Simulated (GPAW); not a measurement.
# Dielectric function and optical constants of Ge

Aim: the dielectric function of Ge, and the optical constants that follow from it.

Method: DFT, PBE, plane-wave PAW (GPAW data sets), scalar-relativistic, RPA, optical limit, in GPAW 26.7.0.

Most raw output is cut from this account.

## 1. The structure

It takes space group Fd-3m (No. 227, cubic). The conventional cell has a = 5.658 Å, b = 5.658 Å, c = 5.658 Å, α = 90.00°, β = 90.00°, γ = 90.00°. Nearest to Ge lie 4 Ge at 2.45 Å.

## 2. Ground state

First the ground state: is it a metal or has it a gap?

This step: DFT, PBE, plane-wave PAW (GPAW data sets), scalar-relativistic, ground state (GPAW 26.7.0).

Contents of gs.py:

```python
from ase import Atoms
from ase.dft.bandgap import bandgap
from gpaw import GPAW, PW, FermiDirac

atoms = Atoms(['Ge', 'Ge'],
              cell=[[0.000000000000, 2.828910000000, 2.828910000000],
                    [2.828910000000, 0.000000000000, 2.828910000000],
                    [2.828910000000, 2.828910000000, 0.000000000000]],
              scaled_positions=[[0.750000000000, 0.750000000000, 0.750000000000],
                                [0.500000000000, 0.500000000000, 0.500000000000]],
              pbc=[True, True, True])
atoms.calc = GPAW(mode=PW(500), xc='PBE', kpts={'size': (8, 8, 8), 'gamma': True},
                  occupations=FermiDirac(0.05), maxiter=150, txt='gs.txt')
print('energy (eV)', atoms.get_potential_energy())
print('Fermi level (eV)', atoms.calc.get_fermi_level())
print('valence electrons', atoms.calc.get_number_of_electrons())
print('gap (eV)', bandgap(atoms.calc, output=None)[0])
print('direct gap (eV)', bandgap(atoms.calc, direct=True, output=None)[0])
atoms.calc.write('gs.gpw')
```

Command:

```
> OMP_NUM_THREADS=1 python gs.py
```

It took 5 s on 1 thread of Arm Neoverse V2, shared host; peak memory 0.13 GiB.

This step gave:

* energy: -8.994 eV
* Fermi energy: 6.044 eV
* electrons: 8

The gap, 0.09 eV, is so small that the occupations stay smeared, and the carriers that the smearing makes get a Drude term.

## 3. Bands for the response

At the fixed density, many empty bands are solved on the mesh of the response, since the spectrum sums over them.

This step: DFT, PBE, plane-wave PAW (GPAW data sets), scalar-relativistic, bands at fixed density (GPAW 26.7.0).

Contents of nscf.py:

```python
from ase.dft.bandgap import bandgap
from gpaw import GPAW, FermiDirac

calc = GPAW('gs.gpw').fixed_density(kpts={'size': (14, 14, 14), 'gamma': True}, nbands=49, convergence={'bands': 43},
                                    occupations=FermiDirac(0.05), txt='nscf.txt')
print('gap (eV)', bandgap(calc, output=None)[0])
print('direct gap (eV)', bandgap(calc, direct=True, output=None)[0])
print('top band over the Fermi level (eV)', min(calc.get_eigenvalues(kpt=k)[42] for k in range(len(calc.get_ibz_k_points()))) - calc.get_fermi_level())
calc.write('full.gpw', mode='all')
```

Command:

```
> OMP_NUM_THREADS=1 python nscf.py
```

Run time: 2 min. Hardware: 1 thread; peak memory 0.25 GiB.

## 4. Dielectric function, RPA

Local fields let the induced charge screen the field inside the cell, which as a rule lowers ε, most along directions where the density is uneven.

This step: DFT, PBE, plane-wave PAW (GPAW data sets), scalar-relativistic, RPA, optical limit (GPAW 26.7.0).

Contents of df.py:

```python
from gpaw.response.df import DielectricFunction

df = DielectricFunction('full.gpw', frequencies={'type': 'nonlinear', 'domega0': 0.03, 'omega2': 8},
                        ecut=60,
                        eta=0.2,
                        nbands=43,
                        rate=0.05,
                        txt='df.txt')
for direction in ['x']:
    df.get_dielectric_function(xc='RPA', direction=direction, filename=f'df_{direction}.csv')
```

Command:

```
> OMP_NUM_THREADS=1 python df.py
```

The job ended after 16 s (1 thread; peak memory 0.24 GiB).

Read-outs, printed or worked out from the files:

```
centre of weight of the strongest loss peak in the window : 16.54 eV
```

The Im ε, E ∥ x has structure finer than the step of the table below, so its rows give means over 1 eV, whole bins alone (the curve runs from 0.305 to 36 eV). Peaks (eV: height): 1.6: 17.6, 3.8: 22.3.

Sum at mesh points, not converged in k. Table of Im ε, E ∥ x by photon energy; means over each step:

| photon energy (eV) | Im ε, E ∥ x |
| --- | --- |
| 1 | 7.11 |
| 2 | 14.2 |
| 3 | 15.8 |
| 4 | 19.2 |
| 5 | 9.89 |
| 6 | 6.20 |
| 7 | 2.98 |
| 8 | 2.16 |
| 9 | 1.63 |
| 10 | 1.15 |
| 11 | 0.909 |
| 12 | 0.649 |
| 13 | 0.518 |
| 14 | 0.383 |
| 15 | 0.338 |
| 16 | 0.316 |
| 17 | 0.268 |
| 18 | 0.235 |
| 19 | 0.165 |
| 20 | 0.137 |
| 21 | 0.128 |
| 22 | 0.117 |
| 23 | 0.112 |
| 24 | 0.104 |
| 25 | 0.0945 |
| 26 | 0.0783 |
| 27 | 0.0701 |
| 28 | 0.0675 |
| 29 | 0.0636 |
| 30 | 0.0538 |
| 31 | 0.0562 |
| 32 | 0.0545 |
| 33 | 0.0567 |
| 34 | 0.0419 |
| 35 | 0.0319 |

Values under 1 per cm are given as 1; sum at mesh points, not converged in k. Table of absorption coefficient, E ∥ x by photon energy:

photon energy (eV), log10 absorption coefficient, E ∥ x (1/cm) and a bar from the least value:
```
     1.01        4.9 ###
     1.99        5.5 #################
     3.02        5.8 ######################
     3.98        6.1 ############################
     4.98        6.2 #############################
     6.02        6.2 ##############################
     6.99        6.2 #############################
     8.03        6.1 ############################
     9.02        6.1 ############################
    10.03        6.1 ############################
    11.03        6.1 ############################
    12.02        6.1 ###########################
    13.00        6.0 ##########################
    14.04        5.9 #########################
    14.96        5.9 #######################
    16.03        5.8 ######################
    16.96        5.7 ####################
    18.05        5.7 ###################
    18.97        5.5 ###############
    20.06        5.4 #############
    20.95        5.3 ############
    22.02        5.3 ###########
    23.01        5.3 ###########
    24.04        5.2 ###########
    24.97        5.2 ##########
    25.94        5.1 ########
    26.95        5.1 #######
    28.00        5.1 #######
    28.92        5.1 #######
    30.07        5.0 #####
    31.07        5.0 ######
    31.90        5.0 ######
    32.98        5.1 #######
    34.10        4.9 ####
    35.03        4.8 ##
    36.00        4.7
```

Sum at mesh points, not converged in k. The reflectivity at normal incidence, E ∥ x by photon energy; read off at these points:

photon energy (eV), reflectivity at normal incidence, E ∥ x (%) and a bar:
```
      1.6       47.3 ######################
      2.0       41.7 ###################
      4.0       54.4 #########################
      4.6       60.9 ############################
      6.0       59.8 ###########################
      6.3       65.8 ##############################
      8.0       58.5 ###########################
     10.0       52.7 ########################
     12.0       49.0 ######################
     14.0       41.4 ###################
     16.0       23.3 ###########
     18.0       15.0 #######
     20.0        6.4 ###
     22.0        3.6 #
     24.0        2.3 #
     26.0        1.7 #
     28.0        1.1 
     30.0        0.8 
     32.0        0.6 
     34.0        0.6 
     36.0        0.4
```

The Im ε, E ∥ x has structure finer than the step of the table below, so its rows give means over 1 eV, whole bins alone (the curve runs from 0.305 to 36 eV). Peaks (eV: height): without local fields 1.6: 18.9, 3.8: 26.3; with local fields 1.6: 17.6, 3.8: 22.3.

Sum at mesh points, not converged in k. Im ε, E ∥ x against photon energy; means over each step:

| photon energy (eV) | without local fields | with local fields |
| --- | --- | --- |
| 1 | 7.58 | 7.11 |
| 2 | 15.4 | 14.2 |
| 3 | 18.5 | 15.8 |
| 4 | 21.8 | 19.2 |
| 5 | 10.4 | 9.89 |
| 6 | 6.17 | 6.20 |
| 7 | 3.03 | 2.98 |
| 8 | 2.21 | 2.16 |
| 9 | 1.66 | 1.63 |
| 10 | 1.14 | 1.15 |
| 11 | 0.854 | 0.909 |
| 12 | 0.613 | 0.649 |
| 13 | 0.460 | 0.518 |
| 14 | 0.354 | 0.383 |
| 15 | 0.299 | 0.338 |
| 16 | 0.231 | 0.316 |
| 17 | 0.172 | 0.268 |
| 18 | 0.136 | 0.235 |
| 19 | 0.104 | 0.165 |
| 20 | 0.0997 | 0.137 |
| 21 | 0.0845 | 0.128 |
| 22 | 0.0783 | 0.117 |
| 23 | 0.0654 | 0.112 |
| 24 | 0.0556 | 0.104 |
| 25 | 0.0473 | 0.0945 |
| 26 | 0.0392 | 0.0783 |
| 27 | 0.0373 | 0.0701 |
| 28 | 0.0353 | 0.0675 |
| 29 | 0.0312 | 0.0636 |
| 30 | 0.0273 | 0.0538 |
| 31 | 0.0287 | 0.0562 |
| 32 | 0.0261 | 0.0545 |
| 33 | 0.0244 | 0.0567 |
| 34 | 0.0186 | 0.0419 |
| 35 | 0.0168 | 0.0319 |

Sum at mesh points, not converged in k. Table of loss function −Im 1/ε at q → 0, E ∥ x by energy loss; read off at these points:

| energy loss (eV) | loss function −Im 1/ε at q → 0, E ∥ x |
| --- | --- |
| 1.0 | 0.0137 |
| 2.0 | 0.0429 |
| 3.0 | 0.0430 |
| 4.0 | 0.0516 |
| 5.0 | 0.0784 |
| 6.0 | 0.0832 |
| 7.0 | 0.140 |
| 8.0 | 0.178 |
| 9.0 | 0.270 |
| 10.0 | 0.329 |
| 11.0 | 0.432 |
| 12.0 | 0.640 |
| 13.0 | 0.934 |
| 14.0 | 1.61 |
| 15.0 | 2.60 |
| 16.0 | 3.09 |
| 16.4 | 3.34 |
| 17.0 | 3.15 |
| 18.0 | 2.82 |
| 19.0 | 1.73 |
| 20.0 | 0.922 |
| 21.0 | 0.688 |
| 22.0 | 0.495 |
| 23.0 | 0.406 |
| 24.0 | 0.337 |
| 25.0 | 0.271 |
| 26.0 | 0.211 |
| 27.0 | 0.170 |
| 28.0 | 0.149 |
| 29.0 | 0.138 |
| 30.0 | 0.107 |
| 31.0 | 0.109 |
| 32.0 | 0.0980 |
| 33.0 | 0.109 |
| 34.0 | 0.0768 |
| 35.0 | 0.0572 |
| 36.0 | 0.0402 |

Optical constants at common wavelengths, from n + ik = √ε:

| wavelength (nm) | n | k | R (%) | 1/α |
| --- | --- | --- | --- | --- |
| 1550 | 4.38 | 0.474 | 40.0 | 260 nm |
| 800 | 4.73 | 1.815 | 47.7 | 35 nm |
| 633 | 3.84 | 1.759 | 42.1 | 29 nm |
| 532 | 3.85 | 1.655 | 41.4 | 26 nm |
| 405 | 3.82 | 2.252 | 46.0 | 14 nm |
| 308 | 2.96 | 3.205 | 54.4 | 7.6 nm |
| 193 | 0.78 | 2.412 | 65.3 | 6.4 nm |

A polished face would reflect 41 % of daylight and look light grey (CIE x = 0.310, y = 0.323 under D65).

## 5. What came out

```json
{
 "centre of weight of the strongest loss peak in the window, first axis": "16.5 eV"
}
```

**Reading.** At this level (PBE, RPA) Ge is a semimetal or has a tiny gap, with few carriers whose number hangs on mesh and smearing,. The mesh is too coarse to trust the carriers' weight, the reflectivity or the colour to better than tens of per cent. A polished face would reflect 41 % of daylight and look light grey (CIE x = 0.310, y = 0.323 under D65). The carriers' damping of 0.05 eV is typed, not computed; it shapes the response at the lowest energies. The gap is so small that the smearing puts carriers across it; at a true gap they would be absent, and excitons are missing too. GPAW's carrier term has the form −ωp²/(ω + i·rate)², which damps like twice the rate and fails at low energy, so the curves leave the lowest energies out. The sum runs over mesh points 0.14 Å⁻¹ apart with no interpolation, so peaks are partly noise of the mesh, and the Drude plasma energy, a sum over the Fermi surface, isn't converged.

[Machine, clock and banner lines and Python warnings are left out of the logs.]

[Logs are printed without paths, hosts, clocks, repeated set-up lines and the standing remarks that a program may print on its own settings, such as how far it seeks lower states.]

[Hosts, paths, dates, database ids (printed as entryN), source tags and the programs' standing remarks are cut or masked in the printed files.]
